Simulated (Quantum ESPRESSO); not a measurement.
# AgBr (Fm-3m): interpolated phonons against the q mesh, part 3 of 4

Aim: what coarser q meshes make of the phonon bands of AgBr (Fm-3m).

Quantum ESPRESSO 7.5; DFT LDA, scalar-relativistic, plane waves, JTH PAW pseudopotentials.

So far, highest frequency (cm⁻¹): step 7 (dispersion) 148. The relaxed cell has a = 5.584 Å (conventional setting).

The database entry behind the starting cell differs from later determinations by our own check (about 0.6 % short of the room-temperature cell), so it need not match the best structure at ambient conditions.

**10. Modes along a direction of q (1 0 0)**

A longitudinal polar mode sets up a macroscopic field that stiffens it; the term hangs on the direction from which q goes to zero.

dynmat.in

```
 &input
    fildyn='x.dyn1',
    asr='simple',
    fileig='dynmat.eig',
    q(1)=1.0,
    q(2)=0.0,
    q(3)=0.0,
 /
```

On the command line:

```console
dynmat.x -in dynmat.in > dynmat.out
```

Numbers of over 12 decimals in the logs are rounded to 6 here.

Log:

```text
[banner, memory and clock lines left out]
Program DYNMAT v.7.5

     Reading Dynamical Matrix from file x.dyn1
     ...Force constants read
     ...epsilon and Z* read

     Polarizability (A^3 units)
     multiply by 0.337947 for Clausius-Mossotti correction
        20.358741   -0.000000   -0.000000
        -0.000000   20.358741    0.000000
        -0.000000   -0.000000   20.358741

     IR activities are in (D/A)^2/amu units

# mode   [cm-1]    [THz]      IR
    1     -0.00   -0.0000    0.0000
    2     -0.00   -0.0000    0.0000
    3      0.00    0.0000    0.0000
    4     97.59    2.9256    1.1409
    5     97.59    2.9256    1.1409
    6    132.86    3.9830    1.1409
```

Elapsed: 0.61 s, on 1 thread of Intel Xeon 6975P-C (Granite Rapids), shared host.

Read from the output:

```
highest mode moved by the LO-TO term : 132.9 cm⁻¹
```

Zone-centre frequencies as printed; negative means imaginary. Modes:

```tsv
mode	frequency (cm⁻¹)
1	0
2	0
3	0
4	97.59
5	97.59
6	132.9
```

The field moves one mode, from 98 to 133 cm⁻¹; the others stay.

**11. Phonons on a q mesh, q mesh 1×1×1**

Linear response treats each wavevector in the unit cell, with no supercell; the 1×1×1 mesh fixes the range of the force constants to be had.

It starts from a fresh copy of the ground state of step 4.

ph.in

```
phonons
 &inputph
    prefix='x',
    outdir='./tmp',
    fildyn='x.dyn',
    tr2_ph=1.0d-18,
    epsil=.true.,
    ldisp=.true.,
    nq1=1,
    nq2=1,
    nq3=1,
 /
```

On the command line:

```console
OMP_NUM_THREADS=1 mpirun -n 4 ph.x -nk 4 -in ph.in > ph.out
```

Log:

```text
[banners, grids, parts of the stress and lines that vanish by symmetry left out]
[banner, memory and clock lines left out]
Program PHONON v.7.5

[...]
Exchange-correlation= PW
                           (   1   4   0   0   0   0   0)
[...]
(   1 q-points):
[...]
kinetic-energy cut-off    =      40.0000  Ry
     charge density cut-off    =     200.0000  Ry
     convergence threshold     =      1.0E-18
[...]
Exchange-correlation= PW
                           (   1   4   0   0   0   0   0)
[...]
q = (   0.0000000   0.0000000   0.0000000 )
     49 Sym.Ops. (with q -> -q+G )
     G cutoff =  564.1196  (  14163 G-vectors)     FFT grid: ( 36, 36, 36)
     G cutoff =  451.2957  (   9985 G-vectors)  smooth grid: ( 32, 32, 32)
     number of k points=    72
[...]
Mode symmetry, O_h (m-3m)  point group:
[...]
Dielectric constant
[...]
End of electric fields calculation
[...]
Ez  (       -0.00000        0.00000        1.50656 )
           atom    2  Br    Mean Z*:       -1.50668
      Ex  (       -1.50668       -0.00000        0.00000 )
      Ey  (       -0.00000       -1.50668        0.00000 )
      Ez  (       -0.00000        0.00000       -1.50668 )
          Effective charges Sum: Mean:       -0.00012
[...]
Effective charges (d Force / dE) in cartesian axis with asr applied:
           atom    1  Ag    Mean Z*:        1.50662
[...]
atom    2  Br    Mean Z*:       -1.50662
[...]
Effective charges (d P / du) in cartesian axis
[...]
q = (    0.000000000   0.000000000   0.000000000 )
[...]
freq (    1) =       0.033325 [THz] =       1.111589 [cm-1]
     freq (    2) =       0.033325 [THz] =       1.111589 [cm-1]
     freq (    3) =       0.033325 [THz] =       1.111589 [cm-1]
     freq (    4) =       2.925754 [THz] =      97.592643 [cm-1]
     freq (    5) =       2.925754 [THz] =      97.592643 [cm-1]
     freq (    6) =       2.925754 [THz] =      97.592643 [cm-1]
[...]
Mode symmetry, O_h (m-3m)  point group:
     freq (   1-   3) =          1.1  [cm-1]   --> T_1u G_15  G_4- I
     freq (   4-   6) =         97.6  [cm-1]   --> T_1u G_15  G_4- I
```

It took 50 s on 4 MPI ranks; 3.3 min of CPU time.

This step gave:

```yaml
lowest_mode_on_the_q_mesh_acoustic_ones_at_the_zone_centre_apart: 97.59 cm⁻¹
```

Frequencies (cm⁻¹) at each irreducible wavevector; negative means imaginary. Frequencies by wavevector:

```tsv
q (fractions)	star	mode 1	mode 2	mode 3	mode 4	mode 5	mode 6
0 0 0	1	1.11	1.11	1.11	97.59	97.59	97.59
```

**12. Force constants in real space, q mesh 1×1×1**

The dynamical matrices of the mesh are Fourier-transformed to force constants in real space, after the long-range dipole part is taken out.

q2r.in

```
 &input
    fildyn='x.dyn',
    zasr='simple',
    flfrc='x.fc',
 /
```

On the command line:

```console
q2r.x < q2r.in > q2r.out
```

Log:

```text
[banners, grids, parts of the stress and lines that vanish by symmetry left out]
[banner, memory and clock lines left out]
Program Q2R v.7.5

  reading grid info from file x.dyn0

  reading force constants from file x.dyn1
 macroscopic fields = T
   6.87714   0.00000   0.00000
   0.00000   6.87714  -0.00000
[...]
na=            1
[...]
na=            2
[...]
-0.00000  -1.50668   0.00000
  -0.00000   0.00000  -1.50668
  alpha Ewald:    2.820598
  nqs=            1
 q=   0.00000000  0.00000000  0.00000000

      q-space grid ok, #points =    1

      fft-check success (sum of imaginary terms < 10^-12)
```

Wall time 0.63 s (1 thread).

**13. Dispersion, q mesh 1×1×1**

From the force constants any wavevector is cheap; points of the mesh come back as solved, but for the sum rule and, in polar crystals, the LO-TO term at Γ; the rest is interpolation.

matdyn.in

```
 &input
    asr='simple',
    flfrc='x.fc',
    flfrq='x.freq',
    flvec='x.modes',
    q_in_band_form=.true.,
    q_in_cryst_coord=.true.,
 /
8
  0.0000000   0.0000000   0.0000000  12  ! GAMMA
  0.0000000   0.5000000   0.5000000  12  ! X
  0.0000000   0.6250000   0.3750000   1  ! U
 -0.3750000   0.3750000  -0.0000000  12  ! K
  0.0000000   0.0000000   0.0000000  12  ! GAMMA
  0.0000000   0.5000000  -0.0000000  12  ! L
 -0.2500000   0.5000000   0.2500000  12  ! W
  0.0000000   0.5000000   0.5000000   1  ! X
```

On the command line:

```console
matdyn.x -in matdyn.in > matdyn.out
```

Log:

```text
[banner, memory and clock lines left out]
Program MATDYN v.7.5

 mass for atomic type   1 not given; uses mass from file x.fc
 mass for atomic type   2 not given; uses mass from file x.fc
```

Run time: 0.63 s. Hardware: 1 thread.

Matdyn.x, sum rule simple. The phonon branches at the labelled points (cm⁻¹):

```tsv
point	branch 1	branch 2	branch 3	branch 4	branch 5	branch 6
Γ	0	0	0	98	98	133
halfway	39	39	39	89	89	122
X	55	55	56	80	80	104
halfway	57	57	58	79	79	103
U	62	62	63	76	76	98
jump to K	62	62	71	76	76	92
halfway	44	44	44	87	87	120
Γ	0	0	0	98	98	133
halfway	37	37	37	90	90	124
L	64	64	68	74	74	100
halfway	64	64	68	74	74	99
W	64	64	67	74	74	94
halfway	59	59	59	78	78	101
X	55	55	56	80	80	104
```

The phonon branches as a text plot (rows in cm⁻¹):

```
    130 |*****                     ********
    125 |     **                 **        **
    119 |       *               *            **
    114 |        **           **               *
    108 |          **        *                  *
    102 |            ****   *                    ****        ****
     97 |****            ***       ********          ***** **
     91 |    ***                 **        **             *
     86 |       ***            **            **
     80 |          ******     *                **             ***
     75 |                *****                   *************
     69 |                 **                     **********
     64 |                ****                    ************
     58 |            *****   **                 *            ****
     53 |         ****        **               *                *
     47 |        *             *              *
     42 |      **               *            *
     36 |     *                  *          *
     30 |    *                    *        *
     25 |                          *      *
     19 |   *                            *
     14 |  *                        *   *
      8 | *                          **
      3 |*                             *
         Γ           X  U|K            Γ         L        W     X
```

**14. Density of states, q mesh 1×1×1**

Sums over the zone need many more wavevectors than were solved, so the interpolation is sampled on a dense mesh.

matdyn.in

```
 &input
    asr='simple',
    flfrc='x.fc',
    dos=.true.,
    fldos='x.dos',
    nk1=14,
    nk2=14,
    nk3=14,
    deltaE=1.0,
 /
```

On the command line:

```console
matdyn.x -in matdyn.in > matdyn.out
```

Log:

```text
[banner, memory and clock lines left out]
Program MATDYN v.7.5

 mass for atomic type   1 not given; uses mass from file x.fc
 mass for atomic type   2 not given; uses mass from file x.fc
```

Wall time 1.4 s (1 thread).

The phonon density of states has structure finer than the step of the table below, so its rows give means over 2.5 cm⁻¹, whole bins alone (the curve runs from 0 to 133 cm⁻¹). Peaks (cm⁻¹: height): total 63.00: 0.285, 75.00: 0.268; Ag 63.00: 0.266, 73.00: 0.0757; Br 75.00: 0.246.

Tetrahedra. Table of phonon density of states by wavenumber; means over each step; values in 1/cm⁻¹/cell:

```tsv
wavenumber (cm⁻¹)	total	Ag	Br
2.5	4.0e-5	2.2e-5	1.7e-5
5.0	1.4e-4	8.4e-5	6.4e-5
7.5	3.2e-4	1.9e-4	1.4e-4
10.0	8.2e-4	4.7e-4	3.5e-4
12.5	0.00219	0.00126	9.3e-4
15.0	0.00288	0.00167	0.00122
17.5	0.00418	0.00242	0.00176
20.0	0.00595	0.00346	0.00250
22.5	0.00744	0.00433	0.00310
25.0	0.00951	0.00556	0.00395
27.5	0.0121	0.00711	0.00501
30.0	0.0147	0.00867	0.00603
32.5	0.0179	0.0106	0.00727
35.0	0.0217	0.0130	0.00876
37.5	0.0261	0.0157	0.0104
40.0	0.0310	0.0188	0.0122
42.5	0.0374	0.0230	0.0145
45.0	0.0447	0.0278	0.0169
47.5	0.0532	0.0337	0.0196
50.0	0.0634	0.0410	0.0224
52.5	0.0735	0.0493	0.0242
55.0	0.0942	0.0662	0.0280
57.5	0.116	0.0864	0.0296
60.0	0.144	0.117	0.0271
62.5	0.204	0.184	0.0208
65.0	0.0448	0.0355	0.00929
67.5	0.0513	0.0384	0.0128
70.0	0.0573	0.0456	0.0117
72.5	0.0634	0.0513	0.0122
75.0	0.179	0.0231	0.156
77.5	0.154	0.0301	0.123
80.0	0.127	0.0346	0.0920
82.5	0.0877	0.0281	0.0597
85.0	0.0749	0.0238	0.0512
87.5	0.0760	0.0215	0.0544
90.0	0.0709	0.0202	0.0507
92.5	0.0656	0.0190	0.0466
95.0	0.0576	0.0167	0.0409
97.5	0.0386	0.0105	0.0282
100.0	0.0289	0.00800	0.0209
102.5	0.0223	0.00662	0.0157
105.0	0.0174	0.00547	0.0119
107.5	0.0145	0.00483	0.00966
110.0	0.0137	0.00486	0.00884
112.5	0.0168	0.00632	0.0105
115.0	0.0220	0.00853	0.0135
117.5	0.0230	0.00910	0.0139
120.0	0.0207	0.00833	0.0124
122.5	0.0177	0.00723	0.0105
125.0	0.0148	0.00612	0.00872
127.5	0.0115	0.00480	0.00671
130.0	0.00764	0.00322	0.00442
```

**15. Side by side: q mesh 4x4x4 and q mesh 1x1x1**

Worked out from the results:

```yaml
root_mean_square_difference_on_the_path: 26.6 cm⁻¹
largest_difference_on_the_path: 62.3 cm⁻¹
```

The two runs side by side. Further quantities:

```tsv
quantity	q mesh 4x4x4	q mesh 1x1x1
CPU time (s, shared host)	5400	220
```

**16. Linear response on the mesh, q mesh 2×2×2**

Linear response treats each wavevector in the unit cell, with no supercell; the 2×2×2 mesh fixes the range of the force constants to be had.

It starts from a fresh copy of the ground state of step 4.

ph.in: that of step 11 with these lines changed.

```diff
@@ -8,5 +8,5 @@
     ldisp=.true.,
-    nq1=1,
-    nq2=1,
-    nq3=1,
+    nq1=2,
+    nq2=2,
+    nq3=2,
  /
```

On the command line:

```console
OMP_NUM_THREADS=1 mpirun -n 4 ph.x -nk 4 -in ph.in > ph.out
```

Log:

```text
[banners, grids, parts of the stress and lines that vanish by symmetry left out]
[banner, memory and clock lines left out]
Program PHONON v.7.5

[...]
Exchange-correlation= PW
                           (   1   4   0   0   0   0   0)
[...]
(   3 q-points):
[...]
kinetic-energy cut-off    =      40.0000  Ry
     charge density cut-off    =     200.0000  Ry
     convergence threshold     =      1.0E-18
[...]
Exchange-correlation= PW
                           (   1   4   0   0   0   0   0)
[...]
q = (   0.0000000   0.0000000   0.0000000 )
     49 Sym.Ops. (with q -> -q+G )
     G cutoff =  564.1196  (  14163 G-vectors)     FFT grid: ( 36, 36, 36)
     G cutoff =  451.2957  (   9985 G-vectors)  smooth grid: ( 32, 32, 32)
     number of k points=    72
[...]
Mode symmetry, O_h (m-3m)  point group:
[...]
Dielectric constant
[...]
End of electric fields calculation
[...]
Representation #   1 mode #   1
[...]
Convergence has been achieved
     Representation #   2 mode #   2
[...]
Convergence has been achieved
     Representation #   3 modes #   3   4
[...]
End of self-consistent calculation
     Convergence has been achieved
     Representation #   4 modes #   5   6
[...]
End of self-consistent calculation
     Convergence has been achieved
[...]
q = (    0.000000000  -1.000000000   0.000000000 )
[...]
freq (    1) =       0.934908 [THz] =      31.185187 [cm-1]
     freq (    2) =       0.934908 [THz] =      31.185187 [cm-1]
     freq (    3) =       1.493919 [THz] =      49.831765 [cm-1]
     freq (    4) =       3.680696 [THz] =     122.774795 [cm-1]
     freq (    5) =       3.680696 [THz] =     122.774795 [cm-1]
     freq (    6) =       4.424591 [THz] =     147.588483 [cm-1]
[...]
Mode symmetry, D_4h(4/mmm) point group:
     freq (   1-   2) =         31.2  [cm-1]   --> E_u  X_5' M_5'
     freq (   3-   3) =         49.8  [cm-1]   --> A_2u X_4' M_4'
     freq (   4-   5) =        122.8  [cm-1]   --> E_u  X_5' M_5'
     freq (   6-   6) =        147.6  [cm-1]   --> A_2u X_4' M_4'
```

Wall time 3.2 min (4 MPI ranks).

Numbers from this step:

```yaml
lowest_mode_on_the_q_mesh_acoustic_ones_at_the_zone_centre_apart: 31.19 cm⁻¹
```

Frequencies (cm⁻¹) at each irreducible wavevector; negative means imaginary. Frequencies by wavevector:

```tsv
q (fractions)	star	mode 1	mode 2	mode 3	mode 4	mode 5	mode 6
0 0 0	1	1.11	1.11	1.11	97.59	97.59	97.59
0 0 -0.5	4	44.51	44.51	73.29	73.29	104.7	142.8
0 -0.5 -0.5	3	31.19	31.19	49.83	122.8	122.8	147.6
```

**17. Force constants in real space, q mesh 2×2×2**

The dynamical matrices of the mesh are Fourier-transformed to force constants in real space, after the long-range dipole part is taken out.

q2r.in is that of step 12.

On the command line:

```console
q2r.x < q2r.in > q2r.out
```

Log:

```text
[banners, grids, parts of the stress and lines that vanish by symmetry left out]
[banner, memory and clock lines left out]
Program Q2R v.7.5

  reading grid info from file x.dyn0

  reading force constants from file x.dyn1
 macroscopic fields = T
   6.87714   0.00000  -0.00000
  -0.00000   6.87714   0.00000
[...]
na=            1
[...]
na=            2
[...]
0.00000  -1.50668   0.00000
  -0.00000  -0.00000  -1.50668
  alpha Ewald:    2.820598
  nqs=            1
 q=   0.00000000  0.00000000  0.00000000
  reading force constants from file x.dyn2
  alpha Ewald:    2.820598
  nqs=            4
 q=   0.50000000 -0.50000000  0.50000000
[...]
reading force constants from file x.dyn3
  alpha Ewald:    2.820598
  nqs=            3
[...]
q=  -1.00000000  0.00000000  0.00000000
 q=   0.00000000  0.00000000  1.00000000

      q-space grid ok, #points =    8

      fft-check success (sum of imaginary terms < 10^-12)
```

The job ended after 0.64 s (1 thread).

**18. Dispersion, q mesh 2×2×2**

From the force constants any wavevector is cheap; points of the mesh come back as solved, but for the sum rule and, in polar crystals, the LO-TO term at Γ; the rest is interpolation.

matdyn.in

```
 &input
    asr='simple',
    flfrc='x.fc',
    flfrq='x.freq',
    flvec='x.modes',
    q_in_band_form=.true.,
    q_in_cryst_coord=.true.,
 /
8
  0.0000000   0.0000000   0.0000000  12  ! GAMMA
  0.0000000   0.5000000   0.5000000  12  ! X
  0.0000000   0.6250000   0.3750000   1  ! U
 -0.3750000   0.3750000  -0.0000000  12  ! K
  0.0000000   0.0000000   0.0000000  12  ! GAMMA
  0.0000000   0.5000000  -0.0000000  12  ! L
 -0.2500000   0.5000000   0.2500000  12  ! W
  0.0000000   0.5000000   0.5000000   1  ! X
```

On the command line:

```console
matdyn.x -in matdyn.in > matdyn.out
```

Log:

```text
[banner, memory and clock lines left out]
Program MATDYN v.7.5

 mass for atomic type   1 not given; uses mass from file x.fc
 mass for atomic type   2 not given; uses mass from file x.fc
```

Wall time 0.63 s (1 thread).

Matdyn.x, sum rule simple. The phonon branches at the labelled points (cm⁻¹):

```tsv
point	branch 1	branch 2	branch 3	branch 4	branch 5	branch 6
Γ	0	0	0	98	98	133
halfway	21	21	87	108	108	113
X	31	31	50	123	123	148
halfway	32	44	49	119	124	145
U	35	46	67	107	126	138
jump to K	35	46	67	107	126	138
halfway	22	49	71	85	110	129
Γ	0	0	0	98	98	133
halfway	31	31	74	86	86	138
L	44	44	73	73	105	143
halfway	42	46	83	88	113	138
W	42	42	76	100	133	133
halfway	34	48	53	115	125	143
X	31	31	50	123	123	148
```

The phonon branches as a text plot (rows in cm⁻¹):

```
    145 |          ******                      *****          ***
    138 |         *      *                *****     ****    **
    132 |***              **     *********              ****
    126 |   *    *    ***********                       *   ****
    120 |    *  * ******      *                        *      ***
    114 |     ****      *      *                      *      *
    108 |     **         *      **               *****      *
    101 |  ***            **      ***           *         **
     95 |**                   *     ******     *       ***
     89 |      *            ** *   *      *** *       *
     83 |     * *           **  * *          **      ***
     77 |        *        **     *             ** ***   ****
     71 |                     ***           *    *          *
     65 |    *    *      *        *        *
     58 |          *                                         *
     52 |   *       *** *     **   *      *                    **
     46 |              ***** *  *                *******    ***
     40 |              *  ***    *       *    ***    ********  *
     34 |  *        ******   **   * *       **               ****
     28 |        ***           *   *    *  *
     22 |      **               *         *
     15 | *  **                  ** ***  *
      9 |   *                      **** *
      3 |***                         ***
         Γ           X  U|K            Γ         L        W     X
```

**19. Sums over the zone, q mesh 2×2×2**

Sums over the zone need many more wavevectors than were solved, so the interpolation is sampled on a dense mesh.

matdyn.in

```
 &input
    asr='simple',
    flfrc='x.fc',
    dos=.true.,
    fldos='x.dos',
    nk1=14,
    nk2=14,
    nk3=14,
    deltaE=1.0,
 /
```

On the command line:

```console
matdyn.x -in matdyn.in > matdyn.out
```

Log:

```text
[banner, memory and clock lines left out]
Program MATDYN v.7.5

 mass for atomic type   1 not given; uses mass from file x.fc
 mass for atomic type   2 not given; uses mass from file x.fc
```

It took 1.5 s on 1 thread.

This step gave:

| Item | Value |
| --- | --- |
| zero-point energy per atom | 15.27 meV |
| heat capacity at 300 K | 24.56 J/(mol atoms K) |
| vibrational entropy at 300 K | 51.65 J/(mol atoms K) |

The phonon density of states has structure finer than the step of the table below, so its rows give means over 5 cm⁻¹, whole bins alone (the curve runs from 0 to 148 cm⁻¹). Peaks (cm⁻¹: height): total 40.0: 0.0908, 47.0: 0.0900, 75.0: 0.0736, 104.0: 0.0612, 124.0: 0.0527, 136.0: 0.0946; Ag 40.0: 0.0485, 47.0: 0.0429, 75.0: 0.0587, 93.0: 0.0398, 104.0: 0.0356, 136.0: 0.0152; Br 40.0: 0.0423, 47.0: 0.0471, 124.0: 0.0377, 136.0: 0.0795.

Tetrahedra. Phonon density of states against wavenumber; means over each step; values in 1/cm⁻¹/cell:

```tsv
wavenumber (cm⁻¹)	total	Ag	Br
5	6.2e-4	3.5e-4	2.7e-4
10	0.00402	0.00223	0.00179
15	0.00917	0.00499	0.00418
20	0.0159	0.00857	0.00734
25	0.0260	0.0141	0.0119
30	0.0500	0.0287	0.0213
35	0.0721	0.0414	0.0307
40	0.0680	0.0355	0.0324
45	0.0652	0.0338	0.0314
50	0.0746	0.0340	0.0406
55	0.0311	0.0155	0.0155
60	0.0141	0.0108	0.00329
65	0.0218	0.0173	0.00451
70	0.0513	0.0427	0.00855
75	0.0626	0.0510	0.0116
80	0.0395	0.0316	0.00794
85	0.0257	0.0176	0.00812
90	0.0396	0.0258	0.0138
95	0.0568	0.0339	0.0229
100	0.0569	0.0284	0.0285
105	0.0549	0.0293	0.0256
110	0.0442	0.0202	0.0240
115	0.0393	0.0158	0.0235
120	0.0397	0.0136	0.0261
125	0.0441	0.0120	0.0320
130	0.0516	0.00973	0.0419
135	0.0841	0.0141	0.0700
140	0.0537	0.00677	0.0469
145	0.00638	0.00117	0.00520
```

**20. The two compared: q mesh 4x4x4 and q mesh 2x2x2**

Numbers from this step:

```yaml
root_mean_square_difference_on_the_path: 3.2 cm⁻¹
largest_difference_on_the_path: 12.1 cm⁻¹
```

The two runs side by side. Further quantities:

```tsv
quantity	q mesh 4x4x4	q mesh 2x2x2
CPU time (s, shared host)	5400	770
```

[end of part 3 of 4]

[Host names and launcher messages were left out of these logs when they were recorded.]

[Logs are printed without paths, hosts, clocks, repeated set-up lines and the standing remarks that a program may print on its own settings, such as how far it seeks lower states.]

[Hosts, paths, dates, database ids (printed as entryN), source tags and the programs' standing remarks are cut or masked in the printed files.]
